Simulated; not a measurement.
# How well the gap of GaCuSe2 (I-42d) can be computed, part 2 of 3

Wanted: the gap of GaCuSe2 (I-42d) by functionals, hybrids and G0W0, carried to the basis limit, with what remains uncertain.

Density functionals, hybrids, G0W0, plane waves, PAW. Known limits of the many-body steps: not at the basis limit; mesh may overstate the screening; d shell near the gap, gap tends to lie low; no spin-orbit coupling; coarse k mesh.

So far. Step 3 (PBE+SOC): The gap stands −0.03 eV against PBE. Step 4 (r2SCAN): The gap stands +0.40 eV against PBE.

In doubt: one-shot GW on d or f shells is unsure (steps 7, 8, 9), so the values of those runs are not to be relied on.

### Step 5. HSE06

HSE06 mixes in a quarter of exact exchange at short range. Exchange couples all pairs of k points, which makes a full band path dear, so levels are read on the mesh and at chosen points.

This step: DFT, HSE06, plane waves, PAW; PAW set soft_1.

File input.yaml:

```yaml
crystal:
  lattice:
    - [-2.80955, 2.80955, 5.513]
    - [2.80955, -2.80955, 5.513]
    - [2.80955, 2.80955, -5.513]
  atoms:
    - { symbol: Ga, position: [0.5, 0.5, 0.0] }
    - { symbol: Ga, position: [0.25, 0.75, 0.5] }
    - { symbol: Cu, position: [0.0, 0.0, 0.0] }
    - { symbol: Cu, position: [0.75, 0.25, 0.5] }
    - { symbol: Se, position: [0.375, 0.37562, 0.50062] }
    - { symbol: Se, position: [0.62438, 0.125, 0.99938] }
    - { symbol: Se, position: [0.875, 0.87438, 0.49938] }
    - { symbol: Se, position: [0.12562, 0.625, 0.00062] }
kpoints:
  mp_grid: { grid: [4, 4, 4] }
  band_path:
    path:
      - [0.0, 0.0, 0.0]
      - [0.0, 0.0, 0.5]
      - [0.25, 0.25, 0.25]
      - [0.0, 0.5, 0.0]
      - [0.5, 0.5, -0.5]
      - [0.31492883, 0.68507117, -0.31492883]
      - [-0.31492883, 0.31492883, 0.31492883]
      - [-0.12985765, 0.12985765, 0.5]
    npoints: 1
hamiltonian:
  xc: hse06
  pseudopotentials: { kind: paw, paw: { folder: soft_1 } }
scf:
  occupations: { method: fixed }
  n_extra_bands: 6
output:
  eigenvalues: true
```

Started as:

```sh
> dft run input.yaml --threads 3 --pin off --max-ram 92160MiB --backend cuda --events-out ev --progress --plain --runs-dir out --devices 1 --max-vram 13GiB
```

Numbers of over 12 decimals in the logs are rounded to 6 here.

The program printed:

```text
[...]
GPUs: using 1 of 1 available (devices: 1).
[...]
davidson cushion auto → on  (no smearing: the cushion is to keep the highest requested band from converging to the state above it; pin scf.eigensolver.cushion to override)
[...]
GPU FFT provider: cuFFT
GPU libraries: cuBLAS 13.8.2, cuFFT 12.4.0, cuSOLVER 12.3.4
Crystal: 8 atoms, lattice volume = 174.069 Å³
Basis set: ecut = 420 eV, 3451 PW (Γ)
[...]
Fermi energy:    7.764714 eV
[...]
--- Band table (eV; the first three rows and the last of 13) ---
  k-point 0: bands = [... 60 lower, 5.7558, 7.6456, 7.6456, 7.7647, 9.1944, 10.6384, 11.1426, 12.9224, ... 2 higher]
  k-point 1: bands = [... 60 lower, 6.1615, 6.2078, 6.9973, 7.4577, 10.5934, 11.0741, 12.1540, 12.5509, ... 2 higher]
  k-point 2: bands = [... 60 lower, 6.7851, 6.7851, 7.1619, 7.1619, 10.0806, 10.0806, 12.3629, 12.3629, ... 2 higher]
  k-point 12: bands = [... 60 lower, 6.3211, 6.3211, 6.6506, 6.6506, 10.6760, 10.6760, 10.6908, 10.6908, ... 2 higher]
[key lines of the parts left out:]
Free energy (F): -42702.324666 eV
```

Wall time 69 s (1 × NVIDIA H100 80GB HBM3 (shared by 6 runs) with 3 threads of AMD EPYC 7R13 (Zen 3), shared host); peak memory 1.8 GiB.

This step gave:

| Quantity | Value |
| --- | --- |
| gap | 1.430 eV |
| valence top at | Γ |
| conduction bottom at | Γ |
| least direct gap | 1.430 eV |

The gap stands +1.20 eV against PBE.

### Step 6. Dielectric tensor

The response to a uniform field gives ε∞, a yardstick for the screening that GW builds on its mesh.

This step: dielectric response by perturbation theory, PBE, plane waves, PAW; PAW set soft_1.

File input.yaml:

```yaml
crystal:
  lattice:
    - [-2.80955, 2.80955, 5.513]
    - [2.80955, -2.80955, 5.513]
    - [2.80955, 2.80955, -5.513]
  atoms:
    - { symbol: Ga, position: [0.5, 0.5, 0.0] }
    - { symbol: Ga, position: [0.25, 0.75, 0.5] }
    - { symbol: Cu, position: [0.0, 0.0, 0.0] }
    - { symbol: Cu, position: [0.75, 0.25, 0.5] }
    - { symbol: Se, position: [0.375, 0.37562, 0.50062] }
    - { symbol: Se, position: [0.62438, 0.125, 0.99938] }
    - { symbol: Se, position: [0.875, 0.87438, 0.49938] }
    - { symbol: Se, position: [0.12562, 0.625, 0.00062] }
kpoints:
  mp_grid: { grid: [6, 6, 6] }
hamiltonian:
  xc: pbe
  pseudopotentials: { kind: paw, paw: { folder: soft_1 } }
scf:
  occupations: { method: fixed }
dielectric: {}
```

The program printed:

```text
GPUs: using 1 of 1 available (devices: 1).
[...]
GPU FFT provider: cuFFT
GPU libraries: cuBLAS 13.8.2, cuFFT 12.4.0, cuSOLVER 12.3.4
Crystal: 8 atoms, lattice volume = 174.069 Å³
Basis set: ecut = 420 eV, 3451 PW (Γ), exchange–correlation on 96×96×96 points (8 copies of the dense FFT grid, shifted against one another)
Bands: 77, of which v1, the nominal top of the filled ones, is band 64 counted from 1 (63 counted from 0)
Symmetry: 8 space group operations
k-points: 112 of 216 (irreducible under 1 space group operation, time reversal used)
[...]
GPU buffer pool allocated for 110592 grid points (all kernels)
[...]
SCF iter   1: F=—  HF=-42697.627852 eV  |F-HF|=—  |Δ(HF+E_count)|=         —  Δρ=5.70e-2  dr2=4.12e0  ethr=3.10e-3  ⟨swp⟩=4.2  Hψ=24162  notcnv=0  defer=1178
[...]
SCF iter  15: F=-42696.505774 eV  HF=-42696.505774 eV  |F-HF|=7.28e-12  |Δ(HF+E_count)|=  1.46e-11  Δρ=4.56e-8  dr2=4.12e-12  ethr=1.00e-12  ⟨swp⟩=9.2  Hψ=37641  notcnv=0
SCF 1 converged in 15 iterations: F = -42696.505774 eV  dr2 = 4.12e-12
[...]
the response reads at least the filled bands of the reference SCF and the lowest empty band at each k-point, and that SCF's band table does not vouch for those bands. The notice of the band table in this run's record says why
[...]
SCF converged after 15 iterations
Free energy (F): -42696.505774 eV
[...]
Internal energy: -42696.505774 eV  (E = F + TS)
E sigma→0 (E₀):  -42696.505774 eV
Fermi energy:    8.537934 eV
[...]
--- Band table (eV; the first three rows and the last of 112) ---
  k-point 0: bands = [... 60 lower, 7.0087, 8.4100, 8.4100, 8.5379, 8.7717, 10.4449, 10.8130, 12.5284, ... 9 higher]
  k-point 1: bands = [... 60 lower, 7.1241, 7.4335, 8.1779, 8.3381, 9.8847, 10.7234, 11.6081, 12.2554, ... 9 higher]
  k-point 2: bands = [... 60 lower, 7.3216, 7.3716, 7.8547, 8.1623, 10.2839, 10.5211, 11.6543, 12.0027, ... 9 higher]
  k-point 111: bands = [... 60 lower, 7.3113, 7.3113, 7.6284, 7.6284, 10.4158, 10.4158, 10.5003, 10.5003, ... 9 higher]
--- Dielectric response (ions clamped): 3 representative field directions + reference, inside a basis on a mesh of 1200 k-points (Σ response iterations 18) ---
  ε∞ (high-frequency dielectric tensor):
       11.245461     0.000000     0.000000
        0.000000    11.245461     0.000000
        0.000000     0.000000    11.033342
  Born effective charges Z* (e; rows j = field, columns β = displacement):
    site 0:
         2.56448   -0.27394    0.00000
         0.27394    2.56448   -0.00000
        -0.00000    0.00000    2.81781
    site 1:
         2.56448    0.27394   -0.00000
        -0.27394    2.56448   -0.00000
[...]
site 2:
[...]
site 3:
[...]
site 4:
[...]
site 5:
[...]
site 6:
[...]
-0.00000   -0.69404   -1.88283
    site 7:
        -2.02173   -0.00000    0.78458
         0.00000   -1.50754   -0.00000
         0.69404   -0.00000   -1.88283
  Z* charge neutrality: 2.175e-2 e pre-enforcement
  solved inside a basis spanned on kpoints, on 10×10×12 k-points, which do not settle them: ε∞ is read to err by 7.3e0, Z* by 2.0e0 e (field_mesh: kpoints solves on kpoints); Z* is corrected for what the basis lacks
```

The job ended after 4.8 min (1 × NVIDIA H100 80GB HBM3 (shared by 6 runs) with 3 threads; peak memory 15 GiB; 9.7 min of CPU time).

This step gave:

* stated error of ε∞: 7.3

One over ε∞ averages 0.09, well under the quarter of exact exchange in PBE0, which by this rule of thumb may open the gap too far, though a start with so narrow a gap overstates ε∞.

High-frequency dielectric tensor:

```
11.25  0.00  0.00
 0.00 11.25  0.00
 0.00  0.00 11.03
```

### Step 7. G0W0, 4×4×4 mesh, 170 empty bands, screening to 57 eV, PAW set soft_1 files

G0W0 replaces the xc potential by the self-energy, built once from these orbitals. Only a window of levels is corrected, while the sums run over the empty bands that the input names. This step takes PAW set soft_1 files.

This step: G0W0 on PBE, plane waves, PAW; PAW set soft_1.

Edit input.yaml of step 6 so:

```diff
@@ -15,3 +15,3 @@
 kpoints:
-  mp_grid: { grid: [6, 6, 6] }
+  mp_grid: { grid: [4, 4, 4] }
 hamiltonian:
@@ -21,2 +21,7 @@
   occupations: { method: fixed }
-dielectric: {}
+gw:
+  n_empty_bands: 170
+  ecut_chi: 57
+  qp_bands: [v2, c2]
+  qp_kpoints: band_edges
+  screening: { model: contour_deformation }
```

The program printed:

```text
GPUs: using 1 of 1 available (devices: 1).
[...]
GPU FFT provider: cuFFT
GPU libraries: cuBLAS 13.8.2, cuFFT 12.4.0, cuSOLVER 12.3.4
Crystal: 8 atoms, lattice volume = 174.069 Å³
Basis set: ecut = 420 eV, 3451 PW (Γ)
Bands: 77, of which v1, the nominal top of the filled ones, is band 64 counted from 1 (63 counted from 0)
Symmetry: 8 space group operations
[...]
k-points: 13 of 64 (time reversal used)
[...]
2    63      8.0399   -32.9894     5.3696   -27.2276  0.6559     7.6176     7.6479  root
[...]
12    63      7.6311   -35.1890     6.1337   -28.6278  0.6381     7.1640     7.2036  root
    12    64      7.6311   -35.1890     6.1337   -28.6278  0.6381     7.1640     7.2036  root
    12    65     10.4165   -13.6609    -2.9379   -16.9469  0.7119    10.7864    10.7646  root
    12    66     10.4165   -13.6609    -2.9379   -16.9469  0.7119    10.7864    10.7646  root
[key lines of the parts left out:]
SCF converged after 11 iterations
Free energy (F): -42696.497043 eV
Fermi energy:    8.540614 eV
```

The job ended after 60 s (1 × NVIDIA H100 80GB HBM3 (shared by 6 runs) with 3 threads; peak memory 1.4 GiB; 1.8 min of CPU time).

This step gave:

```
bands summed                                 : 234
RPA ε∞ on this mesh (eigenvalues)            : 45.83, 45.83, 136.6
plane waves in the screening matrix          : 179
G0W0 gap on the mesh                         : 1.037 eV
k of the valence top                         : 0, 0, 0
k of the conduction bottom                   : 0, 0, 0
starting gap on the mesh                     : 0.2316 eV
least direct G0W0 gap on the computed points : 1.037 eV
```

The gap on the mesh goes from 0.23 eV to 1.04 eV, a correction of +0.81 eV. Between the two edge states, bare exchange in place of the xc potential would open the gap by 8.64 eV, and correlation takes back 7.83 eV.

### Step 8. G0W0, 4×4×4 mesh, 481 empty bands, screening to 114 eV, PAW set soft_1 files

Bands and screening cutoff are moved together, since each hides the error of the other.

Edit input.yaml of step 7 so:

```diff
@@ -22,4 +22,4 @@
 gw:
-  n_empty_bands: 170
-  ecut_chi: 57
+  n_empty_bands: 481
+  ecut_chi: 114
   qp_bands: [v2, c2]
```

The program printed:

```text
GPUs: using 1 of 1 available (devices: 1).
[...]
GPU FFT provider: cuFFT
GPU libraries: cuBLAS 13.8.2, cuFFT 12.4.0, cuSOLVER 12.3.4
Crystal: 8 atoms, lattice volume = 174.069 Å³
Basis set: ecut = 420 eV, 3451 PW (Γ)
Bands: 77, of which v1, the nominal top of the filled ones, is band 64 counted from 1 (63 counted from 0)
Symmetry: 8 space group operations
[...]
k-points: 13 of 64 (time reversal used)
[...]
1    66     10.7663   -11.7510    -3.5217   -15.4295  0.7127    10.9263    10.9231  root
[...]
12    63      7.6311   -35.1890     6.2449   -28.6278  0.6342     7.2975     7.3148  root
    12    64      7.6311   -35.1890     6.2449   -28.6278  0.6342     7.2975     7.3148  root
    12    65     10.4165   -13.6609    -3.1137   -16.9469  0.7094    10.5926    10.5887  root
    12    66     10.4165   -13.6609    -3.1137   -16.9469  0.7094    10.5926    10.5887  root
[key lines of the parts left out:]
SCF converged after 11 iterations
Free energy (F): -42696.497043 eV
Fermi energy:    8.540614 eV
```

It took 1.9 min on 1 × NVIDIA H100 80GB HBM3 (shared by 6 runs) with 3 threads; peak memory 2.3 GiB.

This step gave:

| Property | Result |
| --- | --- |
| bands summed | 545 |
| RPA ε∞ on this mesh (eigenvalues) | 45.69, 45.69, 136.1 |
| plane waves in the screening matrix | 461 |
| G0W0 gap on the mesh | 0.7556 eV |
| k of the valence top | 0, 0, 0 |
| k of the conduction bottom | 0, 0, 0 |
| starting gap on the mesh | 0.2316 eV |
| least direct G0W0 gap on the computed points | 0.7556 eV |

Against the run with 4×4×4 mesh, 170 empty bands, screening to 57 eV, PAW set soft_1 files, the gap moves by −0.28 eV.

### Step 9. G0W0, 4×4×4 mesh, 1035 empty bands, screening to 190 eV, PAW set soft_1 files

Edit input.yaml of step 8 so:

```diff
@@ -22,4 +22,4 @@
 gw:
-  n_empty_bands: 481
-  ecut_chi: 114
+  n_empty_bands: 1035
+  ecut_chi: 190.0
   qp_bands: [v2, c2]
```

The program printed:

```text
GPUs: using 1 of 1 available (devices: 1).
[...]
GPU FFT provider: cuFFT
GPU libraries: cuBLAS 13.8.2, cuFFT 12.4.0, cuSOLVER 12.3.4
Crystal: 8 atoms, lattice volume = 174.069 Å³
Basis set: ecut = 420 eV, 3451 PW (Γ)
Bands: 77, of which v1, the nominal top of the filled ones, is band 64 counted from 1 (63 counted from 0)
Symmetry: 8 space group operations
[...]
k-points: 13 of 64 (time reversal used)
[...]
GPU buffer pool allocated for 110592 grid points (all kernels)
[...]
SCF iter   1: F=—  HF=-42697.620019 eV  |F-HF|=—  |Δ(HF+E_count)|=         —  Δρ=5.71e-2  dr2=4.13e0  ethr=3.10e-3  ⟨swp⟩=4.5  Hψ=2816  notcnv=0  defer=131
[...]
SCF iter  11: F=-42696.497043 eV  HF=-42696.497043 eV  |F-HF|=3.20e-9  |Δ(HF+E_count)|=   2.46e-7  Δρ=2.39e-6  dr2=7.70e-9  ethr=7.81e-11  ⟨swp⟩=9.2  Hψ=4028  notcnv=0
SCF 1 converged in 11 iterations: F = -42696.497043 eV  dr2 = 7.70e-9
[...]
G₀W₀ screening: q 1/13
[... further progress lines ...]
[...]
SCF converged after 11 iterations
Free energy (F): -42696.497043 eV
[...]
Internal energy: -42696.497043 eV  (E = F + TS)
E sigma→0 (E₀):  -42696.497043 eV
Fermi energy:    8.540614 eV
[...]
--- Band table (eV; the first three rows and the last of 13) ---
  k-point 0: bands = [... 60 lower, 7.0124, 8.4122, 8.4122, 8.5406, 8.7722, 10.4455, 10.8138, 12.5284, ... 9 higher]
  k-point 1: bands = [... 60 lower, 7.2481, 7.3059, 7.9141, 8.2571, 10.2364, 10.7663, 11.7446, 12.1273, ... 9 higher]
  k-point 2: bands = [... 60 lower, 7.7229, 7.7229, 8.0399, 8.0399, 9.7272, 9.7272, 11.8613, 11.8613, ... 9 higher]
  k-point 12: bands = [... 60 lower, 7.3137, 7.3137, 7.6311, 7.6311, 10.4165, 10.4165, 10.5009, 10.5009, ... 9 higher]
[...]
0    63      8.4122   -31.2546     4.4707   -26.4129  0.6660     8.0154     8.0413  root
     0    64      8.5406   -31.6903     4.5728   -26.7508  0.6650     8.1488     8.1739  root
     0    65      8.7722   -11.1930    -3.6436   -14.8921  0.7269     8.8280     8.8277  root
     0    66     10.4455    -9.6136    -3.3803   -12.9033  0.7258    10.3558    10.3549  root
     1    63      7.9141   -33.9367     5.7403   -27.8557  0.6414     7.5525     7.5733  root
     1    64      8.2571   -31.5614     4.7353   -26.4489  0.6613     7.8526     7.8800  root
     1    65     10.2364   -12.5252    -3.6435   -16.2324  0.7110    10.3004    10.3001  root
     1    66     10.7663   -11.7510    -3.6264   -15.4295  0.7125    10.8187    10.8184  root
     2    63      8.0399   -32.9894     5.3870   -27.2276  0.6506     7.6382     7.6652  root
     2    64      8.0399   -32.9894     5.3870   -27.2276  0.6506     7.6382     7.6652  root
     2    65      9.7272   -11.7101    -3.5987   -15.3824  0.7196     9.8013     9.8008  root
     2    66      9.7272   -11.7101    -3.5987   -15.3824  0.7196     9.8013     9.8008  root
     3    63      7.9288   -32.3158     5.1315   -26.8281  0.6513     7.5492     7.5726  root
     3    64      8.3001   -31.9960     4.8671   -26.7632  0.6589     7.9095     7.9345  root
     3    65     10.1435   -13.1870    -3.4229   -16.6471  0.7117    10.1807    10.1806  root
     3    66     11.0993   -12.1066    -3.7928   -15.9838  0.7060    11.1843    11.1836  root
     6    63      8.0764   -32.7330     5.1776   -27.1890  0.6536     7.6847     7.7101  root
     6    64      8.1240   -32.5814     5.1538   -27.0618  0.6534     7.7331     7.7582  root
     6    65      9.8894   -11.2671    -3.7428   -15.0761  0.7194     9.9560     9.9556  root
     6    66     10.6675   -12.1327    -3.6153   -15.8099  0.7112    10.7297    10.7294  root
     9    63      7.4935   -35.7193     6.3965   -29.0052  0.6261     7.1586     7.1759  root
     9    64      8.1047   -32.2907     5.0604   -26.8636  0.6546     7.7128     7.7380  root
     9    65     10.4716   -12.9311    -3.5755   -16.5889  0.7085    10.5546    10.5539  root
     9    66     10.6859   -11.7999    -3.6216   -15.4696  0.7120    10.7342    10.7340  root
    11    63      7.6544   -34.6201     5.9860   -28.3067  0.6342     7.3083     7.3270  root
    11    64      7.6544   -34.6201     5.9860   -28.3067  0.6342     7.3083     7.3270  root
    11    65     10.4594   -12.3225    -3.7016   -16.1021  0.7111    10.5380    10.5374  root
    11    66     10.4594   -12.3225    -3.7016   -16.1021  0.7111    10.5380    10.5374  root
    12    63      7.6311   -35.1890     6.2182   -28.6278  0.6327     7.2667     7.2881  root
    12    64      7.6311   -35.1890     6.2182   -28.6278  0.6327     7.2667     7.2881  root
    12    65     10.4165   -13.6609    -3.2166   -16.9469  0.7091    10.4863    10.4858  root
    12    66     10.4165   -13.6609    -3.2166   -16.9469  0.7091    10.4863    10.4858  root
```

The job ended after 7.5 min (1 × NVIDIA H100 80GB HBM3 (shared by 6 runs) with 3 threads; peak memory 5 GiB).

This step gave:

```yaml
bands_summed: 1099
rpa_eps_infinity_on_this_mesh_eigenvalues: 45.69, 45.69, 136.1
plane_waves_in_the_screening_matrix: 1033
q_points_in_the_mesh: 64
g0w0_gap_on_the_mesh: 0.6538 eV
k_of_the_valence_top: 0, 0, 0
k_of_the_conduction_bottom: 0, 0, 0
starting_gap_on_the_mesh: 0.2316 eV
z_at_the_valence_top: 0.6650
z_at_the_conduction_bottom: 0.7269
least_direct_g0w0_gap_on_the_computed_points: 0.6538 eV
```

Against the run with 4×4×4 mesh, 481 empty bands, screening to 114 eV, PAW set soft_1 files, the gap moves by −0.10 eV.

Limits: finite bands, cutoff and mesh; mesh may overstate the screening; d shell near the gap, gap tends to lie low; no spin-orbit coupling; coarse k mesh. v1 is the top filled band, c1 the lowest empty one. The levels before and after the correction (eV, zero at the valence-band top of each column):

|  | conduction bottom | valence top |
| --- | --- | --- |
| Kohn-Sham | 0.23 | 0.00 |
| G0W0 | 0.65 | 0.00 |

|  | level | occupation | energy (eV) |
| --- | --- | --- | --- |
| Kohn-Sham | Γ v2 | 2 | -0.128 |
| Kohn-Sham | Γ v1 | 2 | 0.000 |
| Kohn-Sham | Γ c1 | 0 | 0.232 |
| Kohn-Sham | Γ c2 | 0 | 1.905 |
| G0W0 | Γ v2 | 2 | -0.133 |
| G0W0 | Γ v1 | 2 | 0.000 |
| G0W0 | Γ c1 | 0 | 0.654 |
| G0W0 | Γ c2 | 0 | 2.181 |

The parts of the quasiparticle energy at the two band edges (eV; QP = start + Σx + Σc − Vxc):

| run | edge | start | Σx | Σc | Vxc | Z | QP |
| --- | --- | --- | --- | --- | --- | --- | --- |
| 234 bands | valence top | 8.54 | -31.69 | 4.62 | -26.75 | 0.67 | 8.22 |
| 234 bands | conduction bottom | 8.77 | -11.19 | -3.22 | -14.89 | 0.73 | 9.25 |
| 545 bands | valence top | 8.54 | -31.69 | 4.63 | -26.75 | 0.67 | 8.23 |
| 545 bands | conduction bottom | 8.77 | -11.19 | -3.48 | -14.89 | 0.73 | 8.99 |
| 1099 bands | valence top | 8.54 | -31.69 | 4.57 | -26.75 | 0.67 | 8.17 |
| 1099 bands | conduction bottom | 8.77 | -11.19 | -3.64 | -14.89 | 0.73 | 8.83 |

(Continued in part 3 of 3.)

[Paths, hosts, dates, memory and timing lines, banners, echoed tables and standing remarks are left out of the program output.]

[Logs are printed without paths, hosts, clocks, repeated set-up lines and the standing remarks that a program may print on its own settings, such as how far it seeks lower states.]

[Runs of the session that timed out or met a known fault of the program may be left out.]

[Cells called generated may have been cut or substituted from an entry of the Crystallography Open Database or the Materials Project.]

[Hosts, paths, dates, database ids (printed as entryN), source tags and the programs' standing remarks are cut or masked in the printed files.]
